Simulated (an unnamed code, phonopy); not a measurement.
**How LiBr (Fm-3m) expands on warming**

Aim: the lattice, expansion, heat capacity and bulk modulus of LiBr as it warms.

Experimental results on record:
- volume expansion coefficient 149.4 1e-6/K and heat capacity C_P per formula unit 48.9 J/mol/K near room temperature (given in “High-Throughput Prediction of Finite-Temperature Properties using the Quasi-Harmonic Approximation”, 2016, arXiv:1603.06924)
- volume expansion coefficient 146.7 1e-6/K near room temperature (given in “Descriptors for thermal expansion in solids”, 2017, arXiv:1701.03966)

Calculated with the unnamed code; DFT LDA, scalar-relativistic, plane waves, PAW.

This is a report of a sequence of runs, with most program output left out.

**1. Starting point**

The structure is cubic, space group Fm-3m (No. 225). Conventional cell: a = 5.501 Å, b = 5.501 Å, c = 5.501 Å, α = 90.00°, β = 90.00°, γ = 90.00°. Li has 6 Br at 2.75 Å nearest. Nearest to Br lie 6 Li at 2.75 Å. Farther neighbours and most contacts between anions are not listed.

**2. A first coarse run**

A cheap single point shows whether the cell is a metal or an insulator and how far it is from rest; that sets the k-mesh and the occupations of what follows.

Input file input.yaml:

```yaml
crystal:
  lattice:
    - [0.0, 2.75065, 2.75065]
    - [2.75065, 0.0, 2.75065]
    - [2.75065, 2.75065, 0.0]
  atoms:
    - { symbol: Li, position: [0.0, 0.0, 0.0] }
    - { symbol: Br, position: [0.5, 0.5, 0.5] }
kpoints:
  mp_grid: { grid: [6, 6, 6] }
hamiltonian:
  xc: lda
scf:
  occupations: { method: gaussian, width: 0.1 }
output:
  forces: true
  stress: true
  eigenvalues: true
```

Launch:

```
dft run input.yaml --threads 4 --pin off --max-ram 16384MiB --backend cpu --events-out ev --progress --plain --runs-dir out
```

Run time: 0.26 s. Hardware: 4 threads of Arm Neoverse V2, shared host; peak memory 0.26 GiB.

This step gave:

```
pressure          : -2.787 GPa
gap on the k-mesh : 4.643 eV
volume per atom   : 20.81 Å³
```

The start is under -2.8 GPa at this level and looks like an insulator or semiconductor on this mesh.

**3. Relaxation**

Phonons are second derivatives about a minimum, so cell and atoms are relaxed first, inside the symmetry of the start.

input.yaml, the sections that differ from step 2:

```yaml
kpoints:
  mp_grid: { grid: [8, 8, 8] }
scf:
  occupations: { method: gaussian, width: 0.02 }
relax:
  adjacent_minimum: "off"
  f_tol: 0.005
  max_steps: 80
  cell: { stress_tol: 0.05 }
# crystal, hamiltonian, output: as in step 2
```

It took 0.86 s on 4 threads; peak memory 0.29 GiB; 2.5 s of CPU time.

Step by step:

| step | energy less that of the first step (eV) | largest force component (eV/Å) | pressure (GPa) | volume (Å³) |
| --- | --- | --- | --- | --- |
| 1 | 0.0000 | 0.0000 | -2.79 | 41.62 |
| 2 | -0.0409 | 0.0000 | 0.05 | 37.38 |
| 3* | -0.0402 | 0.0000 | 0.05 | 37.38 |

Relaxation steps marked * repeat the geometry before them on a plane-wave basis chosen anew for their cell, so energy and pressure can jump there.

The run keeps the 48 symmetry operations that it works with, so distortions that break them were not tested.

| conventional cell, symmetrised | before | after | change |
| --- | --- | --- | --- |
| a (Å) | 5.501 | 5.307 | -3.5 % |
| b (Å) | 5.501 | 5.307 | -3.5 % |
| c (Å) | 5.501 | 5.307 | -3.5 % |
| volume (Å³/atom) | 20.81 | 18.69 | -10.2 % |

Final coordinates:

```cif
data_structure
_symmetry_space_group_name_H-M 'P 1'
_symmetry_Int_Tables_number 1
_cell_length_a 3.7530
_cell_length_b 3.7530
_cell_length_c 3.7530
_cell_angle_alpha 60.000
_cell_angle_beta 60.000
_cell_angle_gamma 60.000
_cell_volume 37.38
loop_
_atom_site_label
_atom_site_type_symbol
_atom_site_fract_x
_atom_site_fract_y
_atom_site_fract_z
_atom_site_occupancy
Li1 Li 0.00000 0.00000 0.00000 1
Br2 Br 0.50000 0.50000 0.50000 1
```

This step gave:

- pressure: 0.04924 GPa
- gap on the k-mesh: 5.158 eV
- volume per atom: 18.69 Å³

The relaxation ends with a pressure of 0.05 GPa.

**4. A second relaxation**

The relaxation is run once more from where the first one ended, as the script does after a large change of volume or of the gap, with mesh and occupations reviewed.

Edit input.yaml of step 3 so:

```diff
@@ -2,5 +2,5 @@
   lattice:
-    - [0.0, 2.75065, 2.75065]
-    - [2.75065, 0.0, 2.75065]
-    - [2.75065, 2.75065, 0.0]
+    - [0.0, 2.6537457258, 2.6537457258]
+    - [2.6537457258, 0.0, 2.6537457258]
+    - [2.6537457258, 2.6537457258, 0.0]
   atoms:
```

The job ended after 0.57 s (4 threads; peak memory 0.28 GiB; 1.6 s of CPU time).

Little changed from the start: no atom moved by 0.005 Å and no cell edge by 0.1 %.

This step gave:

| Item | Value |
| --- | --- |
| pressure | 0.04925 GPa |

**5. Relaxing to small residual forces and stress**

The relaxation is repeated with tighter thresholds on force and stress, since phonons are sensitive to what is left; a change of mesh or smearing in the input moves the cell too.

input.yaml, the sections that differ from step 4:

```yaml
scf:
  occupations: { method: fixed }
relax:
  adjacent_minimum: "off"
  f_tol: 0.001
  max_steps: 60
  cell: { stress_tol: 0.01 }
# crystal, kpoints, hamiltonian, output: as in step 4
```

Run time: 0.75 s. Hardware: 4 threads; peak memory 0.28 GiB; 2.2 s of CPU time.

Little changed from the start: no atom moved by 0.005 Å and no cell edge by 0.1 %.

This step gave:

```
pressure          : 0.002719 GPa
gap on the k-mesh : 5.150 eV
volume per atom   : 18.71 Å³
```

The residual pressure is 0.0027 GPa, small enough for phonons.

**6. A new level, relaxed again**

The functional, the potentials or the cutoff change, so the crystal is relaxed again at the new setting.

input.yaml, the sections that differ from step 5:

```yaml
crystal:
  lattice:
    - [0.0, 2.6549767116, 2.6549767116]
    - [2.6549767116, 0.0, 2.6549767116]
    - [2.6549767116, 2.6549767116, 0.0]
  atoms:
    - { symbol: Li, position: [0.0, 0.0, 0.0] }
    - { symbol: Br, position: [0.5, 0.5, 0.5] }
output:
  forces: true
  stress: true
  eigenvalues: true
  write_density: true
  write_potential: true
  elf: true
  volumetric_format: npy
basis:
  ecutwfc: 550.0
# kpoints, hamiltonian, scf, relax: as in step 5
```

Wall time 0.68 s (4 threads); peak memory 0.29 GiB; 2 s of CPU time.

Little changed from the start: no atom moved by 0.005 Å and no cell edge by 0.1 %.

This step gave:

- pressure: 0.003421 GPa

ELF in the ac plane of the conventional cell at fractional y = 0.000, with atoms of Li and Br within 0.2 Å of it. It is the smooth field of the valence electrons, not physical close to the nuclei.

Ten even steps from '0' (0.24 × 1e-1) to '9' (9.84 × 1e-1), each cell a mean:
```
940488402786118
200368867874101
110136888752011
653113676520246
886310111102578
688620021015787
148740497116872
038840699217860
368730264016884
887510000003688
875201344211368
431025787631134
000157888863000
620378634885104
960488301686129
```
Columns run along a (5.3 Å), rows up along c (5.3 Å), edges of the conventional cell, whose origin can differ from the input's. Atoms in or near the plane, at fractional coordinates: Li at (0.00, 0.00), Li at (0.50, 0.50), Br at (0.50, 0.00), Br at (0.00, 0.50).

Electrostatic potential energy in the ac plane of the conventional cell at fractional y = 0.000, with atoms of Li and Br within 0.2 Å of it. With pseudopotentials it is smooth inside the atoms' cores, unlike the true potential.

Ten even steps from '_' (-72 eV) to '@' (8 eV), each cell a mean:
```
++##@@@@@@**..____==%%@@@@%%**
##%%@@@@@@%%++----##@@@@@@@@%%
@@@@@@@@@@@@@@%%%%@@@@@@@@@@@@
@@@@@@@@@@@@@@@@@@@@@@@@@@@@@@
%%@@@@@@@@@@@@@@@@@@@@@@@@@@%%
--++%%@@@@@@%%##%%@@@@@@@@##==
__..**@@@@@@##++**%%@@@@%%--__
____**@@@@%%**==++##@@@@%%--__
__--##@@@@@@##**##%%@@@@@@++..
**##@@@@@@@@@@%%@@@@@@@@@@%%**
@@@@@@@@@@@@@@@@@@@@@@@@@@@@@@
@@@@@@@@@@@@@@@@@@@@@@@@@@@@@@
%%@@@@@@@@@@##****%%@@@@@@@@@@
**%%@@@@@@##--__..++@@@@@@%%##
==**%%@@@@**______--%%@@@@##++
```
Columns run along a (5.3 Å; values clipped at the 3rd and 97th percentile), rows up along c (5.3 Å), edges of the conventional cell, whose origin can differ from the input's. Atoms in or near the plane, at fractional coordinates: Li at (0.00, 0.00), Li at (0.50, 0.50), Br at (0.50, 0.00), Br at (0.00, 0.50).

Valence density in the ac plane of the conventional cell at fractional y = 0.000, with atoms of Li and Br within 0.2 Å of it. It is the smooth field of the valence electrons, not physical close to the nuclei.

Ten steps, logarithmic in the rise over the least value, from '0' (0.1 e/Å³) to '9' (7.3 e/Å³), each cell a mean:
```
950135545542038
310124555531003
000013444320000
221001222100012
442100010000234
554200132001355
455310587202455
255311798312454
555310375102455
553200010001345
332000111000123
110002333210011
100023555421000
630135555542015
961135524542039
```
Columns run along a (5.3 Å), rows up along c (5.3 Å), edges of the conventional cell, whose origin can differ from the input's. Atoms in or near the plane, at fractional coordinates: Li at (0.00, 0.00), Li at (0.50, 0.50), Br at (0.50, 0.00), Br at (0.00, 0.50).

The residual pressure is 0.0034 GPa, small enough for phonons.

**7. Phonons on strained cells, cutoff 550 eV, k-mesh 8×8×8**

The study relaxes the crystal at several strains, solves the phonons on some of them and minimises the free energy at each temperature (static energy, vibrations, the electrons in a metal, and PV under a set pressure); the q-mesh sets how far the force constants reach.

input.yaml, the sections that differ from step 6:

```yaml
output:
  eigenvalues: true
phonons:
  method: dfpt
  qmesh: [4, 4, 4]
  temperatures: { t_max: 500.0, t_step: 25 }
  thermal_expansion: {}
# crystal, kpoints, hamiltonian, scf, basis: as in step 6
# relax: removed
```

Run time: 5 min. Hardware: 4 threads; peak memory 0.82 GiB.

This step gave:

- pressure: 0.003418 GPa
- volume expansion coefficient at 298 K: 167.0 1e-6/K
- C_P at 298 K: 26.11 J/mol-atom/K
- entropy at 298 K: 37.00 J/mol-atom/K
- isothermal bulk modulus at 298 K: 25.07 GPa
- Grüneisen parameter at 298 K: 2.091
- volume at 298 K: 19.60 Å³/atom
- principal linear expansion coefficients at 298 K: 55.68, 55.68, 55.68 1e-6/K

Strained cells of the study; zero-point energy where phonons were solved; the pressures are stresses at a fixed cutoff and can carry an offset from the finite basis. Expansion cells, by row:

| cell | \|a\| (Å) | \|b\| (Å) | \|c\| (Å) | V (Å³/atom) | E - E_lowest (meV/atom) | pressure, compression positive (GPa) | gap (eV) | zero-point energy (meV/atom) |
| --- | --- | --- | --- | --- | --- | --- | --- | --- |
| 1 | 3.755 | 3.755 | 3.755 | 18.71 | 0 | -0.002 | 5.15 | - |
| 2 | 3.785 | 3.785 | 3.785 | 19.17 | 1.081 | -0.757 | 5.027 | - |
| 3 | 3.725 | 3.725 | 3.725 | 18.27 | 1.143 | 0.838 | 5.278 | - |
| 4 | 3.755 | 3.755 | 3.755 | 18.72 | 0 | -0.013 | 5.148 | 30.75 |
| 5 | 3.774 | 3.774 | 3.774 | 19 | 0.444 | -0.494 | 5.071 | 29.85 |
| 6 | 3.78 | 3.78 | 3.78 | 19.1 | 0.772 | -0.645 | 5.046 | 29.55 |
| 7 | 3.805 | 3.805 | 3.805 | 19.48 | 3.003 | -1.222 | 4.948 | 28.36 |
| 8 | 3.83 | 3.83 | 3.83 | 19.87 | 6.624 | -1.749 | 4.852 | 27.17 |
| 9 | 3.856 | 3.856 | 3.856 | 20.27 | 11.57 | -2.228 | 4.761 | 25.97 |
| 10 | 3.881 | 3.881 | 3.881 | 20.67 | 17.77 | -2.663 | 4.672 | 24.77 |
| 11 | 3.718 | 3.718 | 3.718 | 18.17 | 1.757 | 1.051 | 5.309 | - |
| 12 | 3.736 | 3.736 | 3.736 | 18.44 | 0.428 | 0.502 | 5.228 | - |
| 13 | 3.912 | 3.912 | 3.912 | 21.17 | 26.82 | -3.131 | 4.57 | - |

Quasi-harmonic; a, b, c are the run's own cell vectors. Expansion, by row:

| T (K) | a (Å) | b (Å) | c (Å) | alpha (deg) | beta (deg) | gamma (deg) | cell volume (Å³/cell) | alpha_a (1e-6/K) | alpha_b (1e-6/K) | alpha_c (1e-6/K) | alpha_V (1e-6/K) | C_P (J/mol-atom/K) | C_V (J/mol-atom/K) | S (J/mol-atom/K) | B_T (GPa) | B_S (GPa) | Grueneisen | extrapolation | fit error (1e-6/K) |
| --- | --- | --- | --- | --- | --- | --- | --- | --- | --- | --- | --- | --- | --- | --- | --- | --- | --- | --- | --- |
| 0 | 3.775 | 3.775 | 3.775 | 60 | 60 | 60 | 38.03 | 0 | 0 | 0 | 0 | 0 | 0 | 0 | 31.67 | 31.67 | - | 0 | 0 |
| 25 | 3.775 | 3.775 | 3.775 | 60 | 60 | 60 | 38.03 | 3.68 | 3.68 | 3.68 | 11.04 | 2.468 | 2.467 | 0.796 | 31.64 | 31.66 | 1.621 | 0 | 0.01 |
| 50 | 3.776 | 3.776 | 3.776 | 60 | 60 | 60 | 38.06 | 13.16 | 13.16 | 13.16 | 39.48 | 8.469 | 8.441 | 4.399 | 31.46 | 31.57 | 1.686 | 0 | 0.02 |
| 75 | 3.777 | 3.777 | 3.777 | 60 | 60 | 60 | 38.11 | 22.27 | 22.27 | 22.27 | 66.82 | 13.22 | 13.1 | 8.777 | 31.1 | 31.39 | 1.82 | 0 | 0.02 |
| 100 | 3.78 | 3.78 | 3.78 | 60 | 60 | 60 | 38.18 | 29.49 | 29.49 | 29.49 | 88.47 | 16.7 | 16.43 | 13.09 | 30.62 | 31.13 | 1.896 | 0 | 0.02 |
| 125 | 3.783 | 3.783 | 3.783 | 60 | 60 | 60 | 38.27 | 34.87 | 34.87 | 34.87 | 104.6 | 19.17 | 18.7 | 17.09 | 30.06 | 30.82 | 1.938 | 0 | 0.02 |
| 150 | 3.786 | 3.786 | 3.786 | 60 | 60 | 60 | 38.38 | 38.99 | 38.99 | 38.99 | 117 | 20.95 | 20.25 | 20.75 | 29.45 | 30.46 | 1.966 | 0 | 0.03 |
| 175 | 3.79 | 3.79 | 3.79 | 60 | 60 | 60 | 38.5 | 42.33 | 42.33 | 42.33 | 127 | 22.27 | 21.33 | 24.09 | 28.8 | 30.08 | 1.988 | 0 | 0.04 |
| 200 | 3.794 | 3.794 | 3.794 | 60 | 60 | 60 | 38.62 | 45.23 | 45.23 | 45.23 | 135.7 | 23.3 | 22.1 | 27.13 | 28.12 | 29.66 | 2.008 | 0 | 0.05 |
| 225 | 3.799 | 3.799 | 3.799 | 60 | 60 | 60 | 38.76 | 47.89 | 47.89 | 47.89 | 143.7 | 24.15 | 22.66 | 29.93 | 27.41 | 29.2 | 2.028 | 0 | 0.06 |
| 250 | 3.803 | 3.803 | 3.803 | 60 | 60 | 60 | 38.9 | 50.48 | 50.48 | 50.48 | 151.4 | 24.88 | 23.09 | 32.51 | 26.65 | 28.72 | 2.048 | 0 | 0.07 |
| 275 | 3.808 | 3.808 | 3.808 | 60 | 60 | 60 | 39.05 | 53.11 | 53.11 | 53.11 | 159.3 | 25.53 | 23.41 | 34.91 | 25.86 | 28.2 | 2.07 | 0 | 0.07 |
| 298.1 | 3.813 | 3.813 | 3.813 | 60 | 60 | 60 | 39.2 | 55.68 | 55.68 | 55.68 | 167 | 26.11 | 23.64 | 37 | 25.07 | 27.68 | 2.091 | 0 | 0.07 |
| 300 | 3.813 | 3.813 | 3.813 | 60 | 60 | 60 | 39.21 | 55.89 | 55.89 | 55.89 | 167.7 | 26.15 | 23.66 | 37.16 | 25.01 | 27.64 | 2.093 | 0 | 0.07 |
| 325 | 3.819 | 3.819 | 3.819 | 60 | 60 | 60 | 39.38 | 58.92 | 58.92 | 58.92 | 176.8 | 26.76 | 23.86 | 39.28 | 24.11 | 27.04 | 2.118 | 0 | 0.07 |
| 350 | 3.825 | 3.825 | 3.825 | 60 | 60 | 60 | 39.56 | 62.31 | 62.31 | 62.31 | 186.9 | 27.39 | 24.02 | 41.28 | 23.14 | 26.39 | 2.145 | 0 | 0.08 |
| 375 | 3.831 | 3.831 | 3.831 | 60 | 60 | 60 | 39.75 | 66.23 | 66.23 | 66.23 | 198.7 | 28.06 | 24.15 | 43.2 | 22.1 | 25.68 | 2.176 | 0 | 0.13 |
| 400 | 3.837 | 3.837 | 3.837 | 60 | 60 | 60 | 39.96 | 70.87 | 70.87 | 70.87 | 212.6 | 28.82 | 24.26 | 45.03 | 20.96 | 24.91 | 2.211 | 0 | 0.2 |
| 425 | 3.844 | 3.844 | 3.844 | 60 | 60 | 60 | 40.18 | 76.54 | 76.54 | 76.54 | 229.6 | 29.69 | 24.35 | 46.8 | 19.72 | 24.05 | 2.25 | 0 | 0.26 |
| 450 | 3.852 | 3.852 | 3.852 | 60 | 60 | 60 | 40.42 | 83.73 | 83.73 | 83.73 | 251.2 | 30.76 | 24.42 | 48.53 | 18.34 | 23.1 | 2.296 | 0 | 0.24 |
| 475 | 3.861 | 3.861 | 3.861 | 60 | 60 | 60 | 40.69 | 93.28 | 93.28 | 93.28 | 279.8 | 32.14 | 24.49 | 50.23 | 16.79 | 22.03 | 2.35 | 0 | 0.2 |
| 500 | 3.87 | 3.87 | 3.87 | 60 | 60 | 60 | 40.99 | 106.8 | 106.8 | 106.8 | 320.4 | 34.05 | 24.54 | 51.92 | 15 | 20.8 | 2.417 | 0 | 1.39 |

Table of expansion coefficient by temperature; values in 1e-6/K:

| temperature (K) | volume | principal 1 |
| --- | --- | --- |
| 0 | 0 | 0 |
| 25 | 11.0 | 3.68 |
| 50 | 39.5 | 13.2 |
| 75 | 66.8 | 22.3 |
| 100 | 88.5 | 29.5 |
| 125 | 105 | 34.9 |
| 150 | 117 | 39.0 |
| 175 | 127 | 42.3 |
| 200 | 136 | 45.2 |
| 225 | 144 | 47.9 |
| 250 | 151 | 50.5 |
| 275 | 159 | 53.1 |
| 298 | 167 | 55.7 |
| 300 | 168 | 55.9 |
| 325 | 177 | 58.9 |
| 350 | 187 | 62.3 |
| 375 | 199 | 66.2 |
| 400 | 213 | 70.9 |
| 425 | 230 | 76.5 |
| 450 | 251 | 83.7 |
| 475 | 280 | 93.3 |
| 500 | 320 | 107 |

At 298 K the volume expansion is 167 × 10⁻⁶/K and B_T is 25.1 GPa.

**8. Free-energy fit**

This step: DFT LDA, scalar-relativistic, plane waves, PAW (phonopy 4.10.0).

Numbers from this step:

- volume expansion coefficient at 300 K: 169 1e-6/K
- isothermal bulk modulus at 300 K: 24.83 GPa
- C_P at 300 K: 26.19 J/mol-atom/K
- Grüneisen parameter at 300 K: 2.094

Energy (each curve on its own zero) against volume; values in meV/atom:

| volume (Å³/atom) | static | F at 0 K | F at 300 K | F at 500 K |
| --- | --- | --- | --- | --- |
| 18.721 | 0 | 2.69 | 7.5 | 12.1 |
| 19.003 | 0.44 | 2.23 | 5.58 | 8.74 |
| 19.096 | 0.77 | 2.26 | 5.13 | 7.81 |
| 19.479 | 3 | 3.3 | 4.09 | 4.78 |
| 19.870 | 6.62 | 5.73 | 4.29 | 2.88 |
| 20.268 | 11.6 | 9.48 | 5.62 | 1.97 |
| 20.674 | 17.8 | 14.5 | 7.97 | 1.92 |

Phonopy-qha, vinet fit of F(V) at each temperature. Qha vinet, by row:

| T (K) | fitted volume (Å³/atom) | alpha_V (1e-6/K) | B_T (GPa) | C_P (J/mol-atom/K) | Grueneisen |
| --- | --- | --- | --- | --- | --- |
| 75 | 19.05 | 65.63 | 31.13 | 13.13 | 1.789 |
| 100 | 19.09 | 87.25 | 30.65 | 16.67 | 1.872 |
| 125 | 19.14 | 103.6 | 30.09 | 19.17 | 1.922 |
| 150 | 19.19 | 116.2 | 29.47 | 20.96 | 1.955 |
| 175 | 19.25 | 126.5 | 28.8 | 22.29 | 1.98 |
| 200 | 19.31 | 135.5 | 28.09 | 23.33 | 2.002 |
| 225 | 19.38 | 143.8 | 27.34 | 24.17 | 2.024 |
| 250 | 19.45 | 151.9 | 26.54 | 24.9 | 2.046 |
| 275 | 19.53 | 160.2 | 25.71 | 25.56 | 2.069 |
| 300 | 19.61 | 169 | 24.83 | 26.19 | 2.094 |
| 325 | 19.69 | 178.5 | 23.91 | 26.81 | 2.122 |
| 350 | 19.78 | 189.1 | 22.94 | 27.45 | 2.152 |
| 375 | 19.88 | 201 | 21.92 | 28.13 | 2.185 |
| 400 | 19.98 | 214.8 | 20.86 | 28.89 | 2.222 |
| 425 | 20.09 | 230.7 | 19.73 | 29.75 | 2.263 |
| 450 | 20.21 | 249.7 | 18.56 | 30.75 | 2.309 |
| 475 | 20.35 | 272.4 | 17.32 | 31.94 | 2.361 |

The volume expansion coefficient by temperature; values in 1e-6/K:

| temperature (K) | phonopy-qha, Vinet | unnamed code's own study |
| --- | --- | --- |
| 75 | 65.6 | 66.8 |
| 100 | 87.2 | 88.5 |
| 125 | 104 | 105 |
| 150 | 116 | 117 |
| 175 | 127 | 127 |
| 200 | 135 | 136 |
| 225 | 144 | 144 |
| 250 | 152 | 151 |
| 275 | 160 | 159 |
| 300 | 169 | 168 |
| 325 | 179 | 177 |
| 350 | 189 | 187 |
| 375 | 201 | 199 |
| 400 | 215 | 213 |
| 425 | 231 | 230 |
| 450 | 250 | 251 |
| 475 | 272 | 280 |

The fit gives a volume expansion of 169 × 10⁻⁶/K at 300 K, against 167 at 298 K from the study itself, whose static fit uses more cells.

(Continued in part 2 of 2.)

[Logs are printed without paths, hosts, clocks, repeated set-up lines and the standing remarks that a program may print on its own settings, such as how far it seeks lower states.]

[Hosts, paths, dates, database ids (printed as entryN), source tags and the programs' standing remarks are cut or masked in the printed files.]

[A step with changed settings may run another functional than the one named; its input shows which.]
